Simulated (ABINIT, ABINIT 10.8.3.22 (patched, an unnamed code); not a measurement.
**K2S (Fm-3m): changed settings of a GW run in ABINIT**

Aim: change inputs of a GW run on K2S (Fm-3m) and see what moves.

Calculated with ABINIT 10.8.3.22 (patched build); PBE and many-body steps on it, plane waves.

### Step 1. The structure

It takes space group Fm-3m (No. 225, cubic). The conventional cell has a = 7.391 Å, b = 7.391 Å, c = 7.391 Å, α = 90.00°, β = 90.00°, γ = 90.00°. K has 4 S at 3.20 Å nearest. Nearest to S lie 8 K at 3.20 Å. Farther neighbours and most contacts between anions are not listed.

The cell and positions come from the Crystallography Open Database and are kept as given unless a step says otherwise.

### Step 2. Screening, 2×2×2 mesh, 78 bands, screening to 114.3 eV

This step: ABINIT 10.8.3.22 (patched build); RPA screening on PBE, plane waves, norm-conserving pseudopotentials.

The RPA dielectric matrix is built and inverted for each q.

The input, run.abi:

```
acell 3*1.0 Angstrom
rprim 
  -0.000000000000 3.695500000000 3.695500000000
  3.695500000000 -0.000000000000 3.695500000000
  3.695500000000 3.695500000000 -0.000000000000
ntypat 2
znucl 19 16
natom 3
typat 1 1 2
xred 
  0.250000000000 0.250000000000 0.250000000000
  0.750000000000 0.750000000000 0.750000000000
  0.000000000000 0.000000000000 0.000000000000
pp_dirpath "pseudos"
pseudos "K.upf, S.upf"
ecut 33
ngkpt 2 2 2
nshiftk 1
shiftk 0 0 0
kptopt 1
chksymbreak 0
istwfk *1
occopt 1
irdwfk 1
optdriver 3
nband 78
ecuteps 4.2
inclvkb 2
awtr 1
symchi 1
indata_prefix "in"
outdata_prefix "out"
tmpdata_prefix "tmp"
```

Command:

```sh
abinit run.abi > log
```

The log of the run:

```text
.Version 10.8.3.22 of ABINIT. v10.8.2 released Aug 2026.

 Symmetries : space group Fm -3 m (#225); Bravais cF (face-center cubic)
[... echo of the input left out ...]
== DATASET  1 ==================================================================
-   mpi_nproc: 1, omp_nthreads: -1 (-1 if OMP is not activated)

--- !DatasetInfo
iteration_state: {dtset: 1, }
dimensions: {natom: 3, nkpt: 3, mband: 78, nsppol: 1, nspinor: 1, nspden: 1, mpw: 6218, }
cutoff_energies: {ecut:  33.0, pawecutdg:  -1.0, }
electrons: {nelect:   2.40000000E+01, charge:   0.00000000E+00, occopt:   1.00000000E+00, tsmear:   1.00000000E-02, }

 SCREENING: Calculation of the susceptibility and dielectric matrices

 Based on a program developped by R.W. Godby, V. Olevano, G. Onida, and L. Reining.
 Incorporated in ABINIT by V. Olevano, G.-M. Rignanese, and M. Torrent.
.Using double precision arithmetic ; gwpc =  8

[... cell and pseudopotentials left out ...]
--------------------------------------------------------------------------------

 ==== K-mesh for the wavefunctions ====
 Number of points in the irreducible wedge :     3
[... list of points left out ...]
 Together with 48 symmetry operations and time-reversal symmetry
 yields     8 points in the full Brillouin Zone.

 ==== Q-mesh for the screening function ====
 Number of points in the irreducible wedge :     3
[... list of points left out ...]
 Together with 48 symmetry operations and time-reversal symmetry
 yields     8 points in the full Brillouin Zone.

 setmesh: FFT mesh size selected  =    36x   36x   36
          total number of points  =        46656

 vcoul_init : cutoff-mode = AUXILIARY_FUNCTION
 q-points for optical limit:   1
     1)      0.000010    0.000020    0.000030

- screening: taking advantage of time-reversal symmetry
- Maximum band index for partially occupied states nbvw = 12
- Remaining bands to be divided among processors   nbcw = 66
- Number of bands treated by each node ~66

 Number of electrons calculated from density =   24.0000; Expected =   24.0000
 average of density, n =  0.035234
 r_s =    1.8923
 omega_plasma =   18.1067 [eV]

 calculating chi0 at frequencies [eV] :
  1    0.000000E+00    0.000000E+00
  2    0.000000E+00    1.810665E+01

--------------------------------------------------------------------------------
  q-point number  1        q = ( 0.000000, 0.000000, 0.000000) [r.l.u.]
--------------------------------------------------------------------------------
[... chi0 elements left out ...]
 For q-point:  0.000010 0.000020 0.000030
  dielectric constant =   3.4050
  dielectric constant without local fields =   4.1721

  Average fulfillment of the sum rule on Im[epsilon] for q-point    1 :     57.35  [%]
[... wings left out ...]
  q-point number  2        q = ( 0.500000, 0.000000, 0.000000) [r.l.u.]
--------------------------------------------------------------------------------
[... chi0 elements left out ...]
  Average fulfillment of the sum rule on Im[epsilon] for q-point    2 :     64.40  [%]

 [... 1 further q-points ...]
```

The job ended after 12 s (1 MPI rank of Arm Neoverse V2, shared host; peak memory 0.29 GiB).

Numbers from this step:

```
ε∞ with local fields, on this mesh, along the program's q direction : 3.405
the same without local fields                                       : 4.172
plasma frequency                                                    : 18.11 eV
plane waves in the screening matrix                                 : 283
```

Local fields lower ε∞ by 18 %. On a Γ-centred mesh this coarse the value itself is usually too large, while a short band sum pulls it down.

### Step 3. Base

The self-energy is evaluated for the states that the input lists, and the levels follow from it, in one-shot runs by the linearised quasiparticle equation.

This step: G0W0 on PBE, plane waves, norm-conserving pseudopotentials.

run.abi: that of step 2 with these lines changed.

```diff
@@ -24,8 +24,17 @@
 irdwfk 1
-optdriver 3
+optdriver 4
 nband 78
+gwcalctyp 0
+ecutsigx 33
+symsigma 1
+nkptgw 2
+kptgw 
+  0.5000000000 0.5000000000 0.0000000000
+  0.0000000000 0.0000000000 0.0000000000
+bdgw 
+  11 14
+  10 15
 ecuteps 4.2
-inclvkb 2
-awtr 1
-symchi 1
+irdscr 1
+ppmodel 1
 indata_prefix "in"
```

Command:

```sh
abinit run.abi > log
```

The log of the run:

```text
.Version 10.8.3.22 of ABINIT. v10.8.2 released Aug 2026.

 Symmetries : space group Fm -3 m (#225); Bravais cF (face-center cubic)
[... echo of the input left out ...]
== DATASET  1 ==================================================================
-   mpi_nproc: 1, omp_nthreads: -1 (-1 if OMP is not activated)

--- !DatasetInfo
iteration_state: {dtset: 1, }
dimensions: {natom: 3, nkpt: 3, mband: 78, nsppol: 1, nspinor: 1, nspden: 1, mpw: 6218, }
cutoff_energies: {ecut:  33.0, pawecutdg:  -1.0, }
electrons: {nelect:   2.40000000E+01, charge:   0.00000000E+00, occopt:   1.00000000E+00, tsmear:   1.00000000E-02, }

 SIGMA: Calculation of the GW corrections

 Based on a program developped by R.W. Godby, V. Olevano, G. Onida, and L. Reining.
 Incorporated in ABINIT by V. Olevano, G.-M. Rignanese, and M. Torrent.
.Using double precision arithmetic ; gwpc =  8

[... cell and pseudopotentials left out ...]
--------------------------------------------------------------------------------

 ==== K-mesh for the wavefunctions ====
 Number of points in the irreducible wedge :     3
[... list of points left out ...]
 Together with 48 symmetry operations and time-reversal symmetry
 yields     8 points in the full Brillouin Zone.

 ==== Q-mesh for screening function ====
 Number of points in the irreducible wedge :     3
[... list of points left out ...]
 Together with 48 symmetry operations and time-reversal symmetry
 yields     8 points in the full Brillouin Zone.

 vcoul_init : cutoff-mode = AUXILIARY_FUNCTION
 q-points for optical limit:   1
     1)      0.000010    0.000020    0.000030
 setmesh: FFT mesh size selected  =    54x   54x   54
          total number of points  =       157464

 Number of electrons calculated from density =   24.0000; Expected =   24.0000
 average of density, n =  0.035234
 r_s =    1.8923
 omega_plasma =   18.1067 [eV]

 === KS Band Gaps ===
  >>>> For spin  1
   Minimum direct gap =   2.5968 [eV], located at k-point      :   0.0000  0.0000  0.0000
   Fundamental gap    =   2.3953 [eV], Top of valence bands at :   0.5000  0.5000  0.0000
                                       Bottom of conduction at :   0.0000  0.0000  0.0000
 SIGMA fundamental parameters:
 PLASMON POLE MODEL  1
 number of plane-waves for SigmaX                 6183
 number of plane-waves for SigmaC and W            283
 number of plane-waves for wavefunctions          6183
 number of bands                                    78
 number of independent spin polarizations            1
 number of spinorial components                      1
 number of k-points in IBZ                           3
 number of q-points in IBZ                           3
 number of symmetry operations                      48
 number of k-points in BZ                            8
 number of q-points in BZ                            8
 number of frequencies for dSigma/dE                 9
 frequency step for dSigma/dE [eV]                0.25
 number of omega for Sigma on real axis              0
 max omega for Sigma on real axis  [eV]           0.00
 zcut for avoiding poles [eV]                     0.10

 EPSILON^-1 parameters (SCR file):
 dimension of the eps^-1 matrix on file            283
 dimension of the eps^-1 matrix used               283
 number of plane-waves for wavefunctions          6183
 number of bands                                    78
 number of q-points in IBZ                           3
 number of frequencies                               2
 number of real frequencies                          1
 number of imag frequencies                          1

 matrix elements of self-energy operator (all in [eV])

 Perturbative Calculation

--- !SelfEnergy_ee
iteration_state: {dtset: 1, }
kpoint     : [   0.500,    0.500,    0.000, ]
spin       : 1
KS_gap     :    3.516
QP_gap     :    4.869
Delta_QP_KS:    1.353
data: !SigmaeeData |
     Band     E0 <VxcDFT>   SigX SigC(E0)      Z dSigC/dE  Sig(E)    E-E0       E
       11   1.680 -12.042 -15.038   1.995   0.786  -0.271 -12.829  -0.787   0.893
       12   1.680 -12.042 -15.038   1.995   0.786  -0.271 -12.829  -0.787   0.893
       13   5.196  -5.893  -2.507  -2.716   0.846  -0.182  -5.327   0.567   5.763
       14   6.983  -8.456  -3.827  -2.925   0.837  -0.195  -7.030   1.426   8.408

--- !SelfEnergy_ee
iteration_state: {dtset: 1, }
kpoint     : [   0.000,    0.000,    0.000, ]
spin       : 1
KS_gap     :    2.597
QP_gap     :    3.940
Delta_QP_KS:    1.343
data: !SigmaeeData |
     Band     E0 <VxcDFT>   SigX SigC(E0)      Z dSigC/dE  Sig(E)    E-E0       E
       10   1.479 -11.640 -14.598   1.975   0.787  -0.270 -12.414  -0.774   0.705
       11   1.479 -11.640 -14.598   1.975   0.787  -0.270 -12.414  -0.774   0.705
       12   1.479 -11.640 -14.598   1.975   0.787  -0.270 -12.414  -0.774   0.705
       13   4.075  -6.259  -2.801  -2.782   0.842  -0.187  -5.690   0.569   4.645
       14   7.147  -8.988  -4.067  -2.881   0.836  -0.196  -7.282   1.705   8.853
       15   7.147  -8.988  -4.067  -2.881   0.836  -0.196  -7.282   1.705   8.853

== END DATASET(S) ==============================================================
================================================================================

 -outvars: echo values of variables after computation  --------
           etotal      0.0000000000E+00
            nband          78
             nkpt           3
          spgroup         225
 [... the other variables as echoed above ...]

 Calculation completed.
```

It took 11 s on 1 MPI rank; peak memory 0.31 GiB.

Numbers from this step:

- G0W0 gap on the points computed: 3.752 eV
- starting gap on the mesh: 2.395 eV
- k of the valence top: 0.5, 0.5, 0
- k of the conduction bottom: 0, 0, 0
- Z at the valence top: 0.786
- Z at the conduction bottom: 0.842
- least direct G0W0 gap on the computed points: 3.940 eV

The gap on the mesh goes from 2.40 eV to 3.75 eV, a correction of +1.36 eV.

### Step 4. A keyword of another program

run.abi: that of step 3 with these lines changed.

```diff
@@ -39,2 +39,3 @@
 ppmodel 1
+ENCUTGW 100
 indata_prefix "in"
```

Command:

```sh
abinit run.abi > log
```

The log of the run:

```text
.Version 10.8.3.22 of ABINIT. v10.8.2 released Aug 2026.

 Symmetries : space group Fm -3 m (#225); Bravais cF (face-center cubic)
================================================================================
 Values of the parameters that define the memory need of the present run
     intxc =       0    ionmov =       0      iscf =       7    lmnmax =       6
     lnmax =       6     mgfft =      54  mpssoang =       3    mqgrid =    3001
     natom =       3  nloc_mem =       1    nspden =       1   nspinor =       1
    nsppol =       1      nsym =      48    n1xccc =    2501    ntypat =       2
    occopt =       1   xclevel =       2
-    mband =          78        mffmem =           1         mkmem =           3
       mpw =        6218          nfft =      157464          nkpt =           3
================================================================================
  Rough estimation (10% accuracy) of disk space for files :
================================================================================

--------------------------------------------------------------------------------
------------- Echo of variables that govern the present computation ------------
--------------------------------------------------------------------------------
 -outvars: echo values of preprocessed input variables --------
            acell      1.8897261259E+00  1.8897261259E+00  1.8897261259E+00 Bohr

             bdgw          11      14      10      15
      chksymbreak           0
             ecut      3.30000000E+01 Hartree
          ecuteps      4.20000000E+00 Hartree
         ecutsigx      3.30000000E+01 Hartree
          ecutwfn      3.30000000E+01 Hartree
-          fftalg         112
           irdscr           1
           irdwfk           1

[...]
kptrlen      1.97522725E+01
P           mkmem           3
            natom           3
            nband          78
            ngfft          54      54      54
             nkpt           3
           nkptgw           2
           npweps         283
          npwsigx        6183
           npwwfn        6183
             nsym          48
           ntypat           2
              occ      2.000000  2.000000  2.000000  2.000000  2.000000  2.000000
                       2.000000  2.000000  2.000000  2.000000  2.000000  2.000000
                       0.000000  0.000000  0.000000  0.000000  0.000000  0.000000
                       0.000000  0.000000  0.000000  0.000000  0.000000  0.000000
[...]
0.000000  0.000000  0.000000  0.000000  0.000000  0.000000
                       0.000000  0.000000  0.000000  0.000000  0.000000  0.000000
        optdriver           4
            rprim     -0.0000000000E+00  3.6955000000E+00  3.6955000000E+00
                       3.6955000000E+00 -0.0000000000E+00  3.6955000000E+00
                       3.6955000000E+00  3.6955000000E+00 -0.0000000000E+00
          spgroup         225

             xred      2.5000000000E-01  2.5000000000E-01  2.5000000000E-01
                       7.5000000000E-01  7.5000000000E-01  7.5000000000E-01
                       0.0000000000E+00  0.0000000000E+00  0.0000000000E+00
            znucl       19.00000   16.00000

================================================================================

 chkinp: Checking input parameters for consistency.

--- !ERROR
message: |
    Found token: `ENCUTGW` in the input file.
    This name is not one of the registered input variable names (see
    Action: check your input file. Perhaps you mistyped the input variable,
    or specified "img", although this was not permitted for this input variable.

--- from the log ---
Found token: `ENCUTGW` in the input file.
    This name is not one of the registered input variable names (see
    Action: check your input file. Perhaps you mistyped the input variable,
    or specified "img", although this was not permitted for this input variable.
```

It took 0.19 s on 1 MPI rank; peak memory 0.05 GiB.

The run stopped with an error after 0.19 s.

The program's words: Found token: `ENCUTGW` in the input file. This name is not one of the registered input variable names (see Action: check your input file. Perhaps you mistyped the input variable, or specified "img", although this was not permitted for this input variable.

The fault put into this input: a keyword of another program.

### Step 5. The runs together

Times are wall times on 1 MPI rank of Arm Neoverse V2, shared host, good to a factor of about two. A run's time includes the screening step that it read.

| run | mesh | bands | screening cutoff (eV) | DFT gap (eV) | gap on the mesh (eV) | direct (eV) | ε∞ used | time |
| --- | --- | --- | --- | --- | --- | --- | --- | --- |
| base | 2×2×2 | 78 | 114.3 | 2.395 | 3.752 | 3.940 | 3.40 | 23 s |

### Step 6. Outcome

| Quantity | Value |
| --- | --- |
| base | 3.752 eV |
| known limits | not at the basis limit; coarse k mesh |

In words: Bands and cutoff are finite, so the gap is not at the basis limit. The miss can reach some tenths of an eV and take either sign; the mesh is an error of its own. In the G0W0 run levels were corrected at 2 k points alone, so a gap called «on the mesh» is the least over those, and an edge elsewhere would be missed. The 2×2×2 mesh is coarse for this cell, which bears on the long-range parts of exchange and screening.

[Paths, hosts, dates, memory and timing lines, banners, echoed tables and standing remarks are left out of the program output.]

[Logs are printed without paths, hosts, clocks, repeated set-up lines and the standing remarks that a program may print on its own settings, such as how far it seeks lower states.]

[Runs of the session that timed out or met a known fault of the program may be left out.]

[Hosts, paths, dates, database ids (printed as entryN), source tags and the programs' standing remarks are cut or masked in the printed files.]

[G0W0 gaps are taken among the corrected bands and points alone; a level outside them can change the order at an edge.]

[Where the unnamed code stands beside ABINIT at settings called matched, ABINIT's density can come from a denser mesh and the files from another edition; pairs whose starting gaps differed by over 0.03 eV were left out, so agreement reads better than it is.]
